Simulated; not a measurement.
# KVF3: the g tensor from first principles

What g values does KVF3 have, along which axes, and how far do they hang on the level of theory?

Main program and level: unnamed code; DFT, PBE+U, plane-wave PAW, PAW set soft_2, collinear spin, scalar-relativistic.

In doubt: where a d or f shell is part filled, a hybrid can land on a higher state (in some of the runs), so the values of those runs are not to be relied on.

### 1. The starting structure

It takes space group Pm-3m (No. 221, cubic). Conventional cell: a = 4.131 Å, b = 4.131 Å, c = 4.131 Å, α = 90.00°, β = 90.00°, γ = 90.00°. Nearest to V lie 6 F at 2.07 Å. K has 12 F at 2.92 Å nearest. Nearest to F lie 2 V at 2.07 Å and 4 K at 2.92 Å. Farther neighbours and most contacts between anions are not listed.

Coordinates:

```cif
data_structure
_symmetry_space_group_name_H-M 'Pm-3m'
_symmetry_Int_Tables_number 221
_cell_length_a 4.1310
_cell_length_b 4.1310
_cell_length_c 4.1310
_cell_angle_alpha 90.000
_cell_angle_beta 90.000
_cell_angle_gamma 90.000
_cell_volume 70.50
loop_
_atom_site_label
_atom_site_type_symbol
_atom_site_symmetry_multiplicity
_atom_site_Wyckoff_symbol
_atom_site_fract_x
_atom_site_fract_y
_atom_site_fract_z
_atom_site_occupancy
V1 V 1 b 0.50000 0.50000 0.50000 1
K1 K 1 a 0.00000 0.00000 0.00000 1
F1 F 3 c 0.50000 0.00000 0.50000 1
```

The structure is an entry of the Crystallography Open Database, the ideal cubic form, which may be a high-temperature or averaged one.

The primitive cell that is run holds one V ion, whose images are parallel to it.

### 2. Spin density and spin-orbit coupling

One collinear run gives the spin density, also at the nuclei; a second pass then couples the two spin channels by spin-orbit coupling for several directions of the moment, which gives orbital moments and direction energies. U = 3 eV on V is meant to offset the tendency of semilocal functionals to spread the spin.

The input, input.yaml:

```yaml
crystal:
  lattice:
    - [4.131, 0.0, 0.0]
    - [0.0, 4.131, 0.0]
    - [0.0, 0.0, 4.131]
  atoms:
    - { symbol: V, position: [0.5, 0.5, 0.5], spin: 3.0 }
    - { symbol: K, position: [0.0, 0.0, 0.0] }
    - { symbol: F, position: [0.5, 0.0, 0.5] }
    - { symbol: F, position: [0.0, 0.5, 0.5] }
    - { symbol: F, position: [0.5, 0.5, 0.0] }
magnetization:
  spin_polarized: true
kpoints:
  mp_grid: { grid: [5, 5, 5] }
scf:
  lower_state_search: "off"
  occupations: { method: fermi_dirac, width: 0.01 }
hamiltonian:
  xc: pbe
  hubbard: [{ species: V, l: d, u_eff: 3 }]
output:
  efg:
    contact_densities: true
    quadrupole_moments_barn: { V: -0.052, K: 0.0603 }
  forces: true
  eigenstates:
    nscf_kmesh: { grid: [5, 5, 5] }
    top_band: c42
    magnetocrystalline_anisotropy:
      directions:
# [... lines on directions and stored grids left out ...]
```

On the command line:

```console
dft run input.yaml --threads 2 --pin off --max-ram 5120MiB --backend cpu --events-out ev --progress --plain --runs-dir out
```

Numbers of over 12 decimals in the logs are rounded to 6 here.

The log of the run:

```text
[...]
Engine: dft, x86_64-unknown-linux-gnu
Pseudopotentials: kind: paw
Pseudopotential: V, paw, valence charge 13, recommended cutoff 420 eV (normal), V.paw
Pseudopotential: K, paw, valence charge 9, recommended cutoff 420 eV (normal), K.paw
Pseudopotential: F, paw, valence charge 7, recommended cutoff 420 eV (normal), F.paw
Functional definition: PBE
  parameter kappa = 0.804
  parameter beta = 0.066725
  exchange = pbe_x(kappa = kappa, mu = beta*pi^2/3)
  correlation = pbe_c(beta = beta)
Crystal: 5 atoms, lattice volume = 70.496 Å³
Basis set: ecut = 420 eV, 1357 PW (Γ), exchange–correlation on 60×60×60 points (8 copies of the dense FFT grid, shifted against one another)
Bands: 28, of which v1, the nominal top of the filled ones, is band 22 counted from 1 (21 counted from 0)
Symmetry: 48 space group operations
Space group: Pm-3m (ITA 221), of the structure as read, at distance tolerance 4.1e-5 Å
Magnetic group: BNS 221.92 (UNI 1594), of the structure as read, at distance tolerance 4.1e-5 Å
k-points: 10 of 125
Non-local potential: V, projectors of the file, l = 0: 3, l = 1: 2, l = 2: 3, l = 3: 1
Non-local potential: K, projectors of the file, l = 0: 3, l = 1: 2, l = 2: 2
Non-local potential: F, projectors of the file, l = 0: 2, l = 1: 2, l = 2: 1
PAW form: soft (Blöchl's): semilocal exchange-correlation on the pseudo side does not see the compensation charge
PAW one-centre angular grid: V, 590 points (default); XC on 64 Gauss nodes
PAW one-centre angular grid: K, 110 points (default); XC on 64 Gauss nodes
PAW one-centre angular grid: F, 110 points (default); XC on 64 Gauss nodes
Initial density: superposition of atomic densities (chi_scale 0.1, normalization cell, long waves kept (reshape's long-wave potential 0.00 eV rms))
Starting moments: Σ|m| = 3 μB on 1 of 5 sites
Initial wavefunctions: pseudopotential atomic-orbital guess
Functional: x = pbe(κ = 0.804, μ = 0.219515), c = pbe(β = 0.066725)
SCF iter   1: F=—  HF=-6887.296466 eV  |F-HF|=—  |Δ(HF+E_count)|=         —  Δρ=1.86e-1 (↑1.86e-1 ↓1.12e-1)  dr2=6.06e1  dr2_m=1.30e0  M=3.156 μB ∫|m|=3.891 μB  β_m=0.30  ethr=3.10e-3  ⟨swp⟩=6.1  Hψ=2326  notcnv=0
preconditioner: auto → Kerker (q_TF=auto, 2.513 Å⁻¹)  [metal: Δε(μ)=0.023 eV  Ē_g=12.218 eV  σ=0.010 eV  W_gap=0.44  n_scr=18 (ndim 8)  ℏωp=25.4 eV  f_vac=0.000  D(μ)=15.20/eV (n_scr^D=256)]
spin=Collinear: Kerker preconditioning applied to the charge; magnetization (m = ρ↑ − ρ↓) channel mixes plain (no charge-response kernel on spin).
SCF iter   2: F=—  HF=-6878.691351 eV  |F-HF|=—  |Δ(HF+E_count)|=    8.61e0  Δρ=4.35e-2 (↑4.35e-2 ↓2.51e-2)  dr2=2.85e0  dr2_m=2.11e-1  M=3.000 μB ∫|m|=3.215 μB  β_m=0.30  ethr=3.10e-3  ⟨swp⟩=3.7  Hψ=1399  notcnv=0  defer=33
preconditioner: auto → Resta (q_TF=auto, 2.513 Å⁻¹)  ε∞=4.1  [insulator: Δε(μ)=0.140 eV  Ē_g=14.502 eV  σ=0.010 eV  W_gap=1.00  n_scr=18 (ndim 8)  ℏωp=25.4 eV  f_vac=0.000  D(μ)=0.02/eV (n_scr^D=0)  ε∞_Penn≈4.1]
spin=Collinear: Resta preconditioning applied to the charge; magnetization (m = ρ↑ − ρ↓) channel mixes plain (no charge-response kernel on spin).
SCF iter   3: F=—  HF=-6878.787582 eV  |F-HF|=—  |Δ(HF+E_count)|=   9.62e-2  Δρ=3.01e-2 (↑3.01e-2 ↓1.70e-2)  dr2=1.14e0  dr2_m=1.22e-1  M=3.000 μB ∫|m|=3.146 μB  β_m=0.30  ethr=3.10e-3  ⟨swp⟩=2.4  Hψ=866  notcnv=0  defer=36
SCF iter   4: F=—  HF=-6878.826692 eV  |F-HF|=—  |Δ(HF+E_count)|=   3.91e-2  Δρ=1.58e-2 (↑1.58e-2 ↓1.09e-2)  dr2=9.90e-2  dr2_m=7.68e-2  M=3.000 μB ∫|m|=3.090 μB  β_m=0.30  ethr=2.66e-3  ⟨swp⟩=3.8  Hψ=1197  notcnv=0  defer=39
Mixer restart at iter 4: flushing history
spin-set hold released at iteration 4 (the charge has settled, or the pull on large starting moments outlasts its swing): the magnetisation degrees of freedom join the quasi-Newton model from the next iteration; the mixer history was flushed
SCF iter   5: F=—  HF=-6879.050214 eV  |F-HF|=—  |Δ(HF+E_count)|=   2.24e-1  Δρ=1.12e-2 (↑1.12e-2 ↓7.98e-3)  dr2=4.84e-2  dr2_m=4.13e-2  M=3.000 μB ∫|m|=3.079 μB  β_m=0.65  ethr=2.30e-4  ⟨swp⟩=2.3  Hψ=800  notcnv=0  defer=39
SCF iter   6: F=—  HF=-6879.292525 eV  |F-HF|=—  |Δ(HF+E_count)|=   2.42e-1  Δρ=1.82e-3 (↑1.82e-3 ↓7.34e-4)  dr2=2.59e-3  dr2_m=6.29e-4  M=3.000 μB ∫|m|=3.049 μB  β_m=0.67  ethr=1.12e-4  ⟨swp⟩=4.0  Hψ=1167  notcnv=0  defer=39
SCF iter   7: F=—  HF=-6879.293290 eV  |F-HF|=—  |Δ(HF+E_count)|=   7.65e-4  Δρ=7.85e-4 (↑4.03e-4 ↓7.85e-4)  dr2=4.90e-4  dr2_m=1.04e-4  M=3.000 μB ∫|m|=3.047 μB  β_m=0.77  ethr=6.03e-6  ⟨swp⟩=3.0  Hψ=1052  notcnv=0  defer=35
SCF iter   8: F=—  HF=-6879.293644 eV  |F-HF|=—  |Δ(HF+E_count)|=   3.54e-4  Δρ=2.21e-4 (↑2.21e-4 ↓1.28e-4)  dr2=5.85e-5  dr2_m=6.63e-6  M=3.000 μB ∫|m|=3.045 μB  β_m=0.86  ethr=1.14e-6  ⟨swp⟩=2.6  Hψ=930  notcnv=0  defer=35
SCF iter   9: F=—  HF=-6879.293692 eV  |F-HF|=—  |Δ(HF+E_count)|=   4.79e-5  Δρ=5.69e-5 (↑5.69e-5 ↓3.76e-5)  dr2=3.50e-6  dr2_m=2.71e-7  M=3.000 μB ∫|m|=3.045 μB  β_m=0.80  ethr=1.36e-7  ⟨swp⟩=2.0  Hψ=1053  notcnv=0  defer=35
SCF iter  10: F=—  HF=-6879.293695 eV  |F-HF|=—  |Δ(HF+E_count)|=   2.52e-6  Δρ=1.18e-5 (↑1.18e-5 ↓1.10e-5)  dr2=2.36e-7  dr2_m=3.62e-8  M=3.000 μB ∫|m|=3.045 μB  β_m=0.90  ethr=8.15e-9  ⟨swp⟩=2.0  Hψ=930  notcnv=0  defer=35
SCF iter  11: F=-6879.293695 eV  HF=-6879.293695 eV  |F-HF|=3.56e-8  |Δ(HF+E_count)|=   6.75e-7  Δρ=3.97e-6 (↑3.30e-6 ↓3.97e-6)  dr2=2.17e-8  dr2_m=2.48e-9  M=3.000 μB ∫|m|=3.045 μB  ethr=2.33e-10  ⟨swp⟩=13.6  Hψ=3698  notcnv=0
SCF 1 converged in 11 iterations: F = -6879.293695 eV  dr2 = 2.17e-8
  greatest PAW one-centre occupation: 1.001 electrons in one spin orbital (limit 2), on the V atom at site 0 (counted from 0), in its partial waves of l = 1
NSCF: frozen V_eff on 10 k-points
Magnetocrystalline anisotropy: 0 of 10 k-points coupled
Magnetocrystalline anisotropy: 10 of 10 k-points coupled
WARN: output.eigenstates.magnetocrystalline_anisotropy: its error can be most of it. The directions' energies differ by 7.86e-10 eV, and taking the induced magnetisation to first order in the spin–orbit coupling leaves an estimated error of 4.76e-8 eV. Compare self-consistent runs with magnetization.spin_orbit
SCF converged after 11 iterations
Magnetization: 3.0000 μB (23.0000 up, 20.0000 down)
Absolute magnetization: 3.0469 μB (∫|ρ↑−ρ↓|, with the PAW one-centre terms)
Spin contamination: 0.0034 ħ² per cell (⟨S²⟩ above its minimum at these occupations)
Per-site moments (μB) at R_I (Å): [(2.237060, 0.85201875), (0.00368699, 1.204936), (0.024749, 0.85201875), (0.024749, 0.85201875), (0.024749, 0.85201875)]
Free energy (F): -6879.293695 eV
Harris-Foulkes:  -6879.293695 eV  (|F-HF|=3.56e-8)
Internal energy: -6879.293695 eV  (E = F + TS)
E sigma→0 (E₀):  -6879.293695 eV
Fermi energy:    8.781552 eV
[...]
--- Forces (eV/Å), atoms counted from 1 ---
  atom   1  V      0.00000000    -0.00000000     0.00000000
  atom   2  K     -0.00000000     0.00000000    -0.00000000
  atom   3  F     -0.00000000    -0.00000000     0.00000000
  atom   4  F      0.00000000    -0.00000000     0.00000000
  atom   5  F      0.00000000     0.00000000     0.00000000
  max |Σ_I F_I| component: 9.90e-29 eV/Å
--- PAW observables at the nuclei: V_zz in 10²¹ V/m², potentials from the cell's mean, atoms counted from 1 ---
  atom   1  V  V_zz =    +0.000000   η = 0.0000   by run symmetry: forbidden   C_q = -0.0000 MHz
            electrostatic potential = -2689.421817 V   contact ρ = 65987.030009 e/Å³   contact ρ_s (e/Å³): all electrons -3.046478, valence +1.327252
  atom   2  K  V_zz =    +0.000000   η = 0.0000   by run symmetry: forbidden   C_q = +0.0000 MHz
            electrostatic potential = -2065.970320 V   contact ρ = 34766.381723 e/Å³   contact ρ_s (e/Å³): all electrons +0.000049, valence +0.001911
  atom   3  F  V_zz =    +7.281983   η = 0.0000   by run symmetry: allowed
            electrostatic potential = -737.588652 V   contact ρ = 3126.098722 e/Å³   contact ρ_s (e/Å³): all electrons -0.063581, valence -0.024932
  atom   4  F  V_zz =    +7.281983   η = 0.0000   by run symmetry: allowed
            electrostatic potential = -737.588652 V   contact ρ = 3126.098722 e/Å³   contact ρ_s (e/Å³): all electrons -0.063581, valence -0.024932
  atom   5  F  V_zz =    +7.281983   η = 0.0000   by run symmetry: allowed
            electrostatic potential = -737.588652 V   contact ρ = 3126.098722 e/Å³   contact ρ_s (e/Å³): all electrons -0.063581, valence -0.024932
--- Band table (eV; the first three rows and the last of 20) ---
[...]
Occupation matrices written to <dir>
```

It took 18 s on 2 threads of AMD EPYC 9R45, shared host; peak memory 0.47 GiB.

The cell carries 3.00 μB, S = 3/2 on each ion. V (atom 1) has 6 F at 2.07 Å round it and 2.24 μB in its sphere.

From the anisotropy table, summed over the spheres:

| direction | energy (meV) | orbital moment (μB) | on atom 1 (μB) |
| --- | --- | --- | --- |
| [1 0 0] | 0.0000 | -0.0384 | -0.0403 |
| [0 1 0] | 0.0000 | -0.0384 | -0.0403 |
| [0 0 1] | 0.0000 | -0.0384 | -0.0403 |
| [1 1 0] | 0.0000 | -0.0384 | -0.0403 |
| [1 0 1] | 0.0000 | -0.0384 | -0.0403 |
| [0 1 1] | 0.0000 | -0.0384 | -0.0403 |
| [1 1 1] | 0.0000 | -0.0384 | -0.0403 |

With g(n) = 2.0023 + L(n)/S, L and S summed over the cell's ions (S = 3/2), fitted to a symmetric tensor and averaged over the point group, the principal values are:

g = 1.9767, isotropic.

The direction energies per ion, fitted to a tensor and divided by S(S − 1/2), give D = 0.

Contact couplings, A_iso = (4μ₀/3h) μB g_N μN ρ_s(0)/2S, with the ion's S:

| atom | nucleus | atoms with this value | A_iso (MHz) |
| --- | --- | --- | --- |
| 1 | ⁵¹V | 1 | -176.9 |
| 3 | ¹⁹F | 3 | -13.2 |
| 2 | ³⁹K | 1 | 0.0 |

The ion's own value rests on core polarisation and comes out too small in this program at this level.

### 3. The ladder

No level is known beforehand to be right for these quantities, so the functional, U and numerical settings are varied. All functionals run on PAW datasets made for PBE.

Times are on 2 threads of AMD EPYC 9R45, shared host.

| run | mesh | time | moment (μB) | g₁ | g₂ | g₃ | D (MHz) | A_iso ⁵¹V (MHz) | A_iso ¹⁹F (MHz) |
| --- | --- | --- | --- | --- | --- | --- | --- | --- | --- |
| PBE+U V 3 eV | 5×5×5 | 18 s | 3.00 | 1.9767 | 1.9767 | 1.9767 | 0 | -176.9 | -13.2 |
| PBE | 5×5×5 | 18 s | 3.00 | 1.9780 | 1.9780 | 1.9780 | 0 | -176.9 | -10.1 |
| PBE+U V 3 eV, cutoff 350 eV | 5×5×5 | 17 s | 3.00 | 1.9768 | 1.9768 | 1.9768 | 0 | -177.3 | -13.4 |
| PBEsol+U V 3 eV | 5×5×5 | 18 s | 3.00 | 1.9741 | 1.9741 | 1.9741 | 0 | -173.6 | -26.0 |
| HSE06 | 3×3×3 | 7 s | 3.00 | - | - | - | - | -218.5 | -11.6 |

### 4. Summary of results

- spin: S = 3/2 on V (as for V²⁺ d³), 6 F at 2.07 Å
- g: 1.9767 (isotropic)
- D: 0
- A_iso on V, atom 1: -176.9 MHz (⁵¹V)
- A_iso on F, atom 3: -13.2 MHz (¹⁹F), unsettled: -26.0 to -10.1 over the runs
- A_iso on K, atom 2: 0.0 MHz (³⁹K), unsettled: -0.3 to 0.0 over the runs

**Reading.** As a paramagnet of local spins, KVF3 has S = 3/2 on each ion and g = 1.9767 (isotropic), with D = 0 by symmetry (PBE+U V 3 eV); the run puts the contact coupling on V at -177 MHz. The shift is negative: in a shell less than half full the orbital moment opposes the spin. The mean g shift is -0.024 at U = 0 eV and -0.026 at U = 3 eV. The run with cutoff 350 eV moves g by 0.0002. Over the levels the principal g values move by up to 0.0040. The hybrid run has a coarser mesh, so its couplings may mix the effects of exchange and sampling. Orbital moments are counted in the atomic spheres alone. The contact coupling of a d ion comes from core polarisation, which the runs underestimate, at times by more than half, by the functional and perhaps by the program's treatment of the core; the orbital part of the hyperfine coupling isn't included. The parallel pattern is a device, not a claim about the crystal's order. In it the couplings also hold the fields sent by neighbouring ions, which cancel in part in other patterns, so they aren't those of a dilute ion.

[Logs are printed without paths, hosts, clocks, repeated set-up lines and the standing remarks that a program may print on its own settings, such as how far it seeks lower states.]

[Hosts, paths, dates, database ids (printed as entryN), source tags and the programs' standing remarks are cut or masked in the printed files.]

[A later check with an all-electron program, on Mn²⁺ in one crystal, gave about the same coupling, so for Mn the shortfall against experiment is probably not the program's treatment of the core; other ions were not checked so.]
